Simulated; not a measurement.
## How the geometry moves the gap of ZrO2 (P2_1/c)

Aim: gaps of ZrO2 (P2_1/c) at the database cell and after a full relaxation.

Program: an electronic-structure code. Level of theory: r2SCAN, HSE06 and G0W0, plane waves, PAW. Results are calculated unless marked as measured.

**The experiments to reproduce.**

- Gap 4.85 eV: direct optical gap from Tauc plot, main transition; UV-vis diffuse reflectance, Tauc plot; powder (white zirconia pyrolysed in air at 1400 C, pure monoclinic) (“Dominating role of crystal structure over defect chemistry in black and white zirconia on visible light photocatalytic activity”, 2018, pmc:5882956).

- Gap 4.61 eV: direct optical gap from Tauc plot, main transition; UV-vis diffuse reflectance, Tauc plot; powder (white zirconia pyrolysed in air at 900 C, about 1% tetragonal, some free carbon) (“Dominating role of crystal structure over defect chemistry in black and white zirconia on visible light photocatalytic activity”, 2018, pmc:5882956).

**1. The structure**

The structure is monoclinic, space group P2_1/c (No. 14). The conventional cell has a = 5.149 Å, b = 5.202 Å, c = 5.323 Å, α = 90.00°, β = 99.16°, γ = 90.00°. Nearest to Zr lie 7 O at 2.05 to 2.27 Å. O has 4 Zr at 2.15 to 2.27 Å nearest. O has 3 Zr at 2.05 to 2.16 Å nearest. Farther neighbours and most contacts between anions are not listed.

The cell and positions come from the Crystallography Open Database and are kept as given unless a step says otherwise. The default PAW set here is soft_2. Its files were made with PBE.

**2. r2SCAN bands at the given cell**

The cheap functional maps the bands first; the places of the edges decide which points the dearer methods must see.

This step: DFT, r2SCAN, plane waves, PAW.

input.yaml

```yaml
crystal:
  lattice:
    - [5.1487, 0.0, 0.0]
    - [0.0, 5.2023, 0.0]
    - [-0.8477618041, 0.0, 5.2551587544]
  atoms:
    - { symbol: Zr, position: [0.2762, 0.0397, 0.209] }
    - { symbol: Zr, position: [0.7238, 0.5397, 0.291] }
    - { symbol: Zr, position: [0.7238, 0.9603, 0.791] }
    - { symbol: Zr, position: [0.2762, 0.4603, 0.709] }
    - { symbol: O, position: [0.449, 0.7559, 0.4792] }
    - { symbol: O, position: [0.551, 0.2559, 0.0208] }
    - { symbol: O, position: [0.551, 0.2441, 0.5208] }
    - { symbol: O, position: [0.449, 0.7441, 0.9792] }
    - { symbol: O, position: [0.0694, 0.3315, 0.3463] }
    - { symbol: O, position: [0.9306, 0.8315, 0.1537] }
    - { symbol: O, position: [0.9306, 0.6685, 0.6537] }
    - { symbol: O, position: [0.0694, 0.1685, 0.8463] }
kpoints:
  mp_grid: { grid: [4, 4, 4] }
  band_path:
    path:
      - [0.0, 0.0, 0.0]
      - [0.0, 0.5, 0.0]
      - [0.0, 0.5, 0.5]
      - [0.0, 0.0, 0.5]
      - [0.0, 0.0, 0.0]
      - [-0.5, 0.0, 0.5]
      - [-0.5, 0.5, 0.5]
      - [0.0, 0.5, 0.0]
      - [-0.5, 0.5, 0.0]
      - [-0.5, 0.0, 0.0]
      - [0.0, 0.0, 0.0]
    npoints: 10
hamiltonian:
  xc: r2scan
scf:
  occupations: { method: fermi_dirac, width: 0.02 }
  n_extra_bands: 8
output:
  eigenvalues: true
  forces: true
  stress: true
  write_density: true
  write_potential: true
  elf: true
  volumetric_format: npy
```

Launch:

```console
$ dft run input.yaml --threads 3 --pin off --max-ram 92160MiB --backend cuda --events-out ev --progress --plain --runs-dir out --devices 1 --max-vram 13GiB
```

Numbers of over 12 decimals in the logs are rounded to 6 here.

Output:

```text
scf.n_extra_bands = 8 over 48 filled bands (N_el = 96.0): the run solves 56 bands
GPUs: using 1 of 1 available (devices: 1).
Engine: dft, x86_64-unknown-linux-gnu
Pseudopotentials: kind: paw
Pseudopotential: Zr, paw, valence charge 12, recommended cutoff 500 eV (meta_gga), Zr.paw
Pseudopotential: O, paw, valence charge 6, recommended cutoff 500 eV (meta_gga), O.paw
Functional definition: r2SCAN
  parameter k0 = 0.174
  parameter k1 = 0.065
  parameter a1 = 4.9479
  exchange = r2scan_x(k0 = k0, k1 = k1, a1 = a1)
  correlation = r2scan_c
device memory: the entry about to start is reckoned to put 4.1 GiB on a device that reports 40.2 GiB free (of which the cap on the GPU budget leaves the run 13.0 GiB)
GPU FFT provider: cuFFT
GPU libraries: cuBLAS 13.8.2, cuFFT 12.4.0, cuSOLVER 12.3.4
Crystal: 12 atoms, lattice volume = 140.760 Å³
Basis set: ecut = 500 eV, 3617 PW (Γ), exchange–correlation on 160×160×160 points (64 copies of the dense FFT grid, shifted against one another)
Bands: 56, of which v1, the nominal top of the filled ones, is band 48 counted from 1 (47 counted from 0)
Symmetry: 4 space group operations
Space group: P21/c (ITA 14), of the structure as read, at distance tolerance 5.2e-5 Å
k-points: 30 of 64
Non-local potential: Zr, projectors of the file, l = 0: 3, l = 1: 2, l = 2: 2, l = 3: 2
Non-local potential: O, projectors of the file, l = 0: 2, l = 1: 2, l = 2: 1
PAW form: soft (Blöchl's): semilocal exchange-correlation on the pseudo side does not see the compensation charge
PAW frozen core: Zr, regenerated for the run's functional (the file was generated under x = pbe(κ = 0.804, μ = 0.219515), c = pbe(β = 0.066725))
PAW frozen core: O, regenerated for the run's functional (the file was generated under x = pbe(κ = 0.804, μ = 0.219515), c = pbe(β = 0.066725))
PAW one-centre angular grid: Zr, 590 points (default); XC on 160 Gauss nodes
PAW one-centre angular grid: O, 302 points (default); XC on 160 Gauss nodes
Initial density: superposition of atomic densities (neutral atoms: chi_scale 0, normalization atom), corrected by the library's trained network
Initial wavefunctions: pseudopotential atomic-orbital guess
GPU buffer pool allocated for 64000 grid points (all kernels)
GPU transforms: local potential and band sums: pruned to the plane-wave sphere, on 40×40×40
Functional: x = r2scan, c = r2scan; τ floored in thin density (d = 2e-4 eV/Å³)
SCF iter   1: F=—  HF=-21352.673868 eV  |F-HF|=—  |Δ(HF+E_count)|=         —  Δρ=1.41e-2  dr2=3.37e-1  dr2_τ=7.39e-1  ethr=1.77e-3  ⟨swp⟩=6.9  Hψ=6023  notcnv=0
[...]
SCF iter   6: F=—  HF=-21352.900709 eV  |F-HF|=—  |Δ(HF+E_count)|=   2.63e-5  Δρ=5.40e-5  dr2=3.62e-6  dr2_τ=3.19e-7  ethr=6.11e-8  ⟨swp⟩=2.0  Hψ=2387  notcnv=0  defer=99
SCF iter   7: F=—  HF=-21352.900710 eV  |F-HF|=—  |Δ(HF+E_count)|=   7.27e-7  Δρ=2.82e-5  dr2=1.13e-6  dr2_τ=6.67e-8  ethr=3.77e-9  ⟨swp⟩=2.1  Hψ=2587  notcnv=0  defer=99
SCF iter   8: F=-21352.900710 eV  HF=-21352.900710 eV  |F-HF|=1.82e-9  |Δ(HF+E_count)|=   1.72e-7  Δρ=3.07e-6  dr2=1.14e-8  dr2_τ=1.79e-9  ethr=1.04e-10  ⟨swp⟩=15.9  Hψ=15007  notcnv=0
SCF 1 converged in 8 iterations: F = -21352.900710 eV  dr2 = 1.14e-8
[...]
device memory: the entry about to start is reckoned to put 2.7 GiB on a device that reports 40.1 GiB free (of which the cap on the GPU budget leaves the run 13.0 GiB)
NSCF: frozen V_eff on 101 k-points
SCF converged after 8 iterations
Free energy (F): -21352.900710 eV
Harris-Foulkes:  -21352.900710 eV  (|F-HF|=1.82e-9)
Internal energy: -21352.900710 eV  (E = F + TS)
E sigma→0 (E₀):  -21352.900710 eV
Fermi energy:    12.280281 eV
--- Per-component energies (eV) ---
  E_band       = -442.640993
  E_kinetic    = 2757.079443
  E_local      = -5078.376046  (includes V_loc(G=0)·N_el)
  E_nonlocal   = 678.203477
  E_hartree    = 1706.448905
  E_xc         = -1221.653688
  E_vxc        = -1704.960768  (∫ρ·V_xc dr)
  E_paw        = -13158.506214  (= ΣΔE_a)
  E_vpaw       = -611.467218  (= ΣTr[D̂ρ^β])
  E_aug_tail   = 0.008199  (compensation charges beyond the density's cutoff)
  E_vtau       = 103.967856  (kinetic-family band-sum trace: ∫τ·v_τ [+ j·A + Jᵃ·Aᵃ] dr)
  E_ewald      = -7035.190292
  E_core_change = -0.914494  (= ΣΔE_core)
  E_smearing   = -0.000000  (= −TS)
  E_closure    = 0.000000  (closes the sum)
  Σ components = -21352.900710   (vs F -21352.900710, Δ=0.00e0)
--- Forces (eV/Å), atoms counted from 1 ---
  atom   1  Zr    -0.05285759     0.09011790     0.05600919
  atom   2  Zr     0.05285759     0.09011790    -0.05600919
  atom   3  Zr     0.05285759    -0.09011790    -0.05600919
  atom   4  Zr    -0.05285759    -0.09011790     0.05600919
  atom   5  O      0.00612388     0.10820853    -0.03507240
  atom   6  O     -0.00612388     0.10820853     0.03507240
  atom   7  O     -0.00612388    -0.10820853     0.03507240
  atom   8  O      0.00612388    -0.10820853    -0.03507240
  atom   9  O     -0.02885352    -0.00227710    -0.04404448
  atom  10  O      0.02885352    -0.00227710     0.04404448
  atom  11  O      0.02885352     0.00227710     0.04404448
  atom  12  O     -0.02885352     0.00227710    -0.04404448
  max |Σ_I F_I| component: 2.78e-17 eV/Å
--- Stress (GPa, compression-positive) ---
        1.228340       0.000000      -0.352056
        0.000000       1.785073       0.000000
       -0.352053       0.000000       1.232811
  P = ⅓ Tr σ = 1.4154 GPa (14.154 kbar)
--- Band table (eV; the first three rows and the last of 30) ---
  k-point 0: bands = [... 44 lower, 9.5841, 9.6806, 9.9702, 10.1963, 14.7237, 15.0982, 15.3453, 15.6362, ... 4 higher]
  k-point 1: bands = [... 44 lower, 9.5595, 9.6099, 9.7998, 9.9595, 14.7839, 15.1073, 15.1230, 15.5481, ... 4 higher]
  k-point 2: bands = [... 44 lower, 9.4151, 9.4151, 9.7296, 9.7296, 14.9362, 14.9362, 15.2580, 15.2580, ... 4 higher]
  k-point 29: bands = [... 44 lower, 9.1780, 9.1780, 9.4928, 9.4928, 14.7822, 14.7822, 15.3296, 15.3296, ... 4 higher]
```

It took 8.4 s on 1 × NVIDIA H100 80GB HBM3 (shared by 6 runs) with 3 threads of AMD EPYC 7R13 (Zen 3), shared host; peak memory 1.2 GiB; 14 s of CPU time.

This step gave:

| Quantity | Value |
| --- | --- |
| pressure | 1.415 GPa |
| filled bands | 48 |
| gap | 4.165 eV |
| valence top at | Γ |
| conduction bottom at | Y_2 |
| least direct gap | 4.235 eV |

The gap is indirect, with the least direct gap 0.07 eV higher.

**3. Relaxing cell and ions**

A relaxation at this level of theory: leftover forces would pass straight into the levels.

input.yaml, the sections that differ from step 2:

```yaml
kpoints:
  mp_grid: { grid: [4, 4, 4] }
scf:
  occupations: { method: fermi_dirac, width: 0.02 }
relax:
  f_tol: 0.01
  max_steps: 60
  cell: {}
output:
  write_density: true
  write_potential: true
  elf: true
  volumetric_format: npy
# crystal, hamiltonian: as in step 2
```

Output:

```text
GPUs: using 1 of 1 available (devices: 1).
[...]
GPU FFT provider: cuFFT
GPU libraries: cuBLAS 13.8.2, cuFFT 12.4.0, cuSOLVER 12.3.4
Crystal: 12 atoms, lattice volume = 140.760 Å³
Basis set: ecut = 500 eV, 3617 PW (Γ), exchange–correlation on 160×160×160 points (64 copies of the dense FFT grid, shifted against one another)
Bands: 60, of which v1, the nominal top of the filled ones, is band 48 counted from 1 (47 counted from 0)
Symmetry: 4 space group operations
[...]
k-points: 30 of 64
[...]
GPU buffer pool allocated for 64000 grid points (all kernels)
[...]
SCF iter   1: F=—  HF=-21352.674297 eV  |F-HF|=—  |Δ(HF+E_count)|=         —  Δρ=1.41e-2  dr2=3.36e-1  dr2_τ=7.38e-1  ethr=1.77e-3  ⟨swp⟩=6.0  Hψ=6474  notcnv=0  defer=13
[...]
SCF iter   8: F=-21352.900710 eV  HF=-21352.900710 eV  |F-HF|=1.40e-9  |Δ(HF+E_count)|=   1.39e-7  Δρ=2.77e-6  dr2=9.43e-9  dr2_τ=1.36e-9  ethr=1.04e-10  ⟨swp⟩=7.6  Hψ=12268  notcnv=0
SCF 1 converged in 8 iterations: F = -21352.900710 eV  dr2 = 9.43e-9
[...]
relax step   1: F+E_penalty+E_count = -21352.90070984 eV  Δ(F+E_penalty+E_count) = +0.000e0 eV  max|allowed force component| = 1.082e-1 eV/Å  Δτ_max = 0.0000 Å  P = +1.415 GPa  Ω = 140.760 Å³  (8 SCF iters, dr2 threshold 1.00e-7 eV, accepted)
[...]
relax step   2: F+E_penalty+E_count = -21352.90754611 eV  Δ(F+E_penalty+E_count) = -6.836e-3 eV  max|allowed force component| = 7.379e-2 eV/Å  Δτ_max = 0.0085 Å  P = -0.366 GPa  Ω = 141.812 Å³  energy of the carried Pulay correction = -8.120e-4 eV  (6 SCF iters, dr2 threshold 1.20e-6 eV, accepted)
[...]
relax step   4: F+E_penalty+E_count = -21352.91050561 eV  Δ(F+E_penalty+E_count) = -1.094e-3 eV  max|allowed force component| = 2.075e-2 eV/Å  Δτ_max = 0.0032 Å  P = +0.004 GPa  Ω = 141.657 Å³  energy of the carried Pulay correction = -6.922e-4 eV  (5 SCF iters, dr2 threshold 4.18e-7 eV, accepted)
[...]
relax step   6: F+E_penalty+E_count = -21352.91075076 eV  Δ(F+E_penalty+E_count) = -4.964e-5 eV  max|allowed force component| = 4.532e-3 eV/Å  Δτ_max = 0.0009 Å  P = -0.012 GPa  Ω = 141.672 Å³  energy of the carried Pulay correction = -7.042e-4 eV  (6 SCF iters, dr2 threshold 1.25e-8 eV, accepted)
[...]
relax step   7: F+E_penalty+E_count = -21352.91140511 eV  Δ(F+E_penalty+E_count) = -6.543e-4 eV  max|allowed force component| = 4.511e-3 eV/Å  Δτ_max = 0.0000 Å  P = -0.015 GPa  Ω = 141.672 Å³  stress off target by 2.59e-2 GPa  SCF on the basis re-selected at this cell (its energy is not comparable with the rows above)  (4 SCF iters)
basis re-selected at this cell: Δ(F+E_penalty+E_count) = -6.543e-4 eV, ΔP = -0.003 GPa vs the last step (what re-selecting the basis moved, of the pressure what is left beyond the Pulay correction that the steps carried, after the strain that the cell walked since its last selection, with what the two solves' SCF thresholds leave and, on support functions, any second-order correction that the steps lacked; it is no m [...]
SCF converged after 4 iterations
Free energy (F): -21352.911405 eV
[...]
Internal energy: -21352.911405 eV  (E = F + TS)
E sigma→0 (E₀):  -21352.911405 eV
Fermi energy:    12.152202 eV
[...]
--- Forces (eV/Å), atoms counted from 1 ---
  atom   1  Zr    -0.00451137     0.00092978    -0.00242525
  atom   2  Zr     0.00451137     0.00092978     0.00242525
  atom   3  Zr     0.00451137    -0.00092978     0.00242525
  atom   4  Zr    -0.00451137    -0.00092978    -0.00242525
  atom   5  O      0.00000529    -0.00034934     0.00018265
  atom   6  O     -0.00000529    -0.00034934    -0.00018265
  atom   7  O     -0.00000529     0.00034934    -0.00018265
  atom   8  O      0.00000529     0.00034934     0.00018265
  atom   9  O      0.00067816     0.00056703     0.00058433
  atom  10  O     -0.00067816     0.00056703    -0.00058433
  atom  11  O     -0.00067816    -0.00056703    -0.00058433
  atom  12  O      0.00067816    -0.00056703     0.00058433
  max |Σ_I F_I| component: 0.00e0 eV/Å
--- Stress (GPa, compression-positive) ---
       -0.022736       0.000000      -0.006627
        0.000000      -0.009018       0.000000
       -0.006625       0.000000      -0.012136
  P = ⅓ Tr σ = -0.0146 GPa (-0.146 kbar)
--- Band table (eV; the first three rows and the last of 30) ---
  k-point 0: bands = [... 44 lower, 9.4562, 9.5538, 9.8763, 10.0735, 14.5995, 14.9654, 15.2386, 15.5296, ... 8 higher]
  k-point 1: bands = [... 44 lower, 9.4394, 9.4958, 9.7099, 9.8423, 14.6634, 14.9925, 14.9944, 15.4010, ... 8 higher]
  k-point 2: bands = [... 44 lower, 9.3182, 9.3182, 9.6152, 9.6152, 14.8170, 14.8170, 15.1203, 15.1203, ... 8 higher]
  k-point 29: bands = [... 44 lower, 9.0605, 9.0605, 9.3921, 9.3921, 14.6767, 14.6767, 15.2188, 15.2188, ... 8 higher]
--- Relaxed structure (6 steps of the walk, 6 accepted, 1 SCFs on fresh bases) ---
  F+E_penalty+E_count = -21352.91140511 eV   max|allowed force component| = 4.511e-3 eV/Å   (the final SCF, on the basis selected at the relaxed cell)
  cell:  # Å, volume = 141.6722 Å³
    - [5.154338, 0, -0.011162]
    - [0, 5.225688, 0]
    - [-0.860083, 0, 5.261652]
  atoms:
    - { symbol: Zr, position: [0.276145, 0.042121, 0.209760] }
    - { symbol: Zr, position: [0.723855, 0.542121, 0.290240] }
    - { symbol: Zr, position: [0.723855, 0.957879, 0.790240] }
    - { symbol: Zr, position: [0.276145, 0.457879, 0.709760] }
    - { symbol: O, position: [0.449683, 0.757263, 0.477811] }
    - { symbol: O, position: [0.550317, 0.257263, 0.022189] }
    - { symbol: O, position: [0.550317, 0.242737, 0.522189] }
    - { symbol: O, position: [0.449683, 0.742737, 0.977811] }
    - { symbol: O, position: [0.068782, 0.332741, 0.344757] }
    - { symbol: O, position: [0.931218, 0.832741, 0.155243] }
    - { symbol: O, position: [0.931218, 0.667259, 0.655243] }
    - { symbol: O, position: [0.068782, 0.167259, 0.844757] }
```

Elapsed: 43 s, on 1 × NVIDIA H100 80GB HBM3 (shared by 6 runs) with 3 threads; peak memory 1.1 GiB.

The steps of the relaxation:

```
step  energy less that of the first step (eV)  largest force component (eV/Å)  pressure (GPa)  volume (Å³)
   1                                   0.0000                          0.1082            1.42       140.76
   2                                  -0.0068                          0.0738           -0.37       141.81
   3                                  -0.0087                          0.0389           -0.26       141.79
   4                                  -0.0098                          0.0207            0.00       141.66
   5                                  -0.0100                          0.0141            0.03       141.65
   6                                  -0.0100                          0.0045           -0.01       141.67
  7*                                  -0.0107                          0.0045           -0.01       141.67
```

Relaxation steps marked * repeat the geometry before them on a plane-wave basis chosen anew for their cell, so energy and pressure can jump there.

Forces are held to the 4 operations that the run works with; a distortion that breaks them can't arise in this run.

```
     cell as run  before  after  change
           a (Å)   5.149  5.154  +0.1 %
           b (Å)   5.202  5.226  +0.4 %
           c (Å)   5.323  5.331  +0.2 %
           β (°)   99.16  99.41  +0.2 %
volume (Å³/atom)   11.73  11.81  +0.6 %
```

The atoms that moved most (Å, as changes of fractional coordinates times the final cell):

```
atom      dx      dy      dz  length
 Zr4  -0.001  -0.013   0.004   0.013
 Zr3   0.001  -0.013  -0.004   0.013
 Zr1  -0.001   0.013   0.004   0.013
 Zr2   0.001   0.013  -0.004   0.013
  O8   0.005  -0.007  -0.007   0.011
  O6  -0.005   0.007   0.007   0.011
  O5   0.005   0.007  -0.007   0.011
  O7  -0.005  -0.007   0.007   0.011
```

**4. r2SCAN at the relaxed cell**

input.yaml

```yaml
crystal:
  lattice:
    - [5.1543377658, 0.0, -0.0111624966]
    - [0.0, 5.2256877603, 0.0]
    - [-0.8600833949, 0.0, 5.2616524649]
  atoms:
    - { symbol: Zr, position: [0.2761453907, 0.0421209668, 0.2097595907] }
    - { symbol: Zr, position: [0.7238546093, 0.5421209668, 0.2902404093] }
    - { symbol: Zr, position: [0.7238546093, 0.9578790332, 0.7902404093] }
    - { symbol: Zr, position: [0.2761453907, 0.4578790332, 0.7097595907] }
    - { symbol: O, position: [0.449683197, 0.7572625278, 0.4778114586] }
    - { symbol: O, position: [0.550316803, 0.2572625278, 0.0221885414] }
    - { symbol: O, position: [0.550316803, 0.2427374722, 0.5221885414] }
    - { symbol: O, position: [0.449683197, 0.7427374722, 0.9778114586] }
    - { symbol: O, position: [0.0687822762, 0.3327405563, 0.3447566787] }
    - { symbol: O, position: [0.9312177238, 0.8327405563, 0.1552433213] }
    - { symbol: O, position: [0.9312177238, 0.6672594437, 0.6552433213] }
    - { symbol: O, position: [0.0687822762, 0.1672594437, 0.8447566787] }
kpoints:
  mp_grid: { grid: [4, 4, 4] }
  band_path:
    path:
      - [0.0, 0.0, 0.0]
      - [0.0, 0.5, 0.0]
      - [0.0, 0.5, 0.5]
      - [0.0, 0.0, 0.5]
      - [0.0, 0.0, 0.0]
      - [-0.5, 0.0, 0.5]
      - [-0.5, 0.5, 0.5]
      - [0.0, 0.5, 0.0]
      - [-0.5, 0.5, 0.0]
      - [-0.5, 0.0, 0.0]
      - [0.0, 0.0, 0.0]
    npoints: 10
hamiltonian:
  xc: r2scan
scf:
  occupations: { method: fermi_dirac, width: 0.02 }
  n_extra_bands: 8
output:
  eigenvalues: true
  forces: true
  stress: true
```

Output:

```text
[...]
GPUs: using 1 of 1 available (devices: 1).
[...]
GPU FFT provider: cuFFT
GPU libraries: cuBLAS 13.8.2, cuFFT 12.4.0, cuSOLVER 12.3.4
Crystal: 12 atoms, lattice volume = 141.672 Å³
Basis set: ecut = 500 eV, 3633 PW (Γ), exchange–correlation on 160×160×160 points (64 copies of the dense FFT grid, shifted against one another)
[...]
k-point 0: bands = [... 44 lower, 9.4562, 9.5538, 9.8764, 10.0735, 14.5995, 14.9654, 15.2387, 15.5296, ... 4 higher]
  k-point 1: bands = [... 44 lower, 9.4395, 9.4959, 9.7099, 9.8423, 14.6634, 14.9925, 14.9944, 15.4010, ... 4 higher]
  k-point 2: bands = [... 44 lower, 9.3182, 9.3182, 9.6153, 9.6153, 14.8170, 14.8170, 15.1203, 15.1203, ... 4 higher]
  k-point 29: bands = [... 44 lower, 9.0606, 9.0606, 9.3922, 9.3922, 14.6767, 14.6767, 15.2188, 15.2188, ... 4 higher]
[key lines of the parts left out:]
SCF converged after 8 iterations
Free energy (F): -21352.911405 eV
Fermi energy:    12.152232 eV
P = ⅓ Tr σ = -0.0145 GPa (-0.145 kbar)
```

Wall time 20 s (1 × NVIDIA H100 80GB HBM3 (shared by 6 runs) with 3 threads); peak memory 1.1 GiB; 39 s of CPU time.

Numbers from this step:

- pressure: -0.01452 GPa
- gap: 4.154 eV
- valence top at: Γ
- conduction bottom at: Y_2
- least direct gap: 4.226 eV

The gap is indirect, with the least direct gap 0.07 eV higher.

(Continued in part 2 of 2.)

[Paths, hosts, dates, memory and timing lines, banners, echoed tables and standing remarks are left out of the program output.]

[Logs are printed without paths, hosts, clocks, repeated set-up lines and the standing remarks that a program may print on its own settings, such as how far it seeks lower states.]

[Runs of the session that timed out or met a known fault of the program may be left out.]

[Cells called generated may have been cut or substituted from an entry of the Crystallography Open Database or the Materials Project.]

[Hosts, paths, dates, database ids (printed as entryN), source tags and the programs' standing remarks are cut or masked in the printed files.]
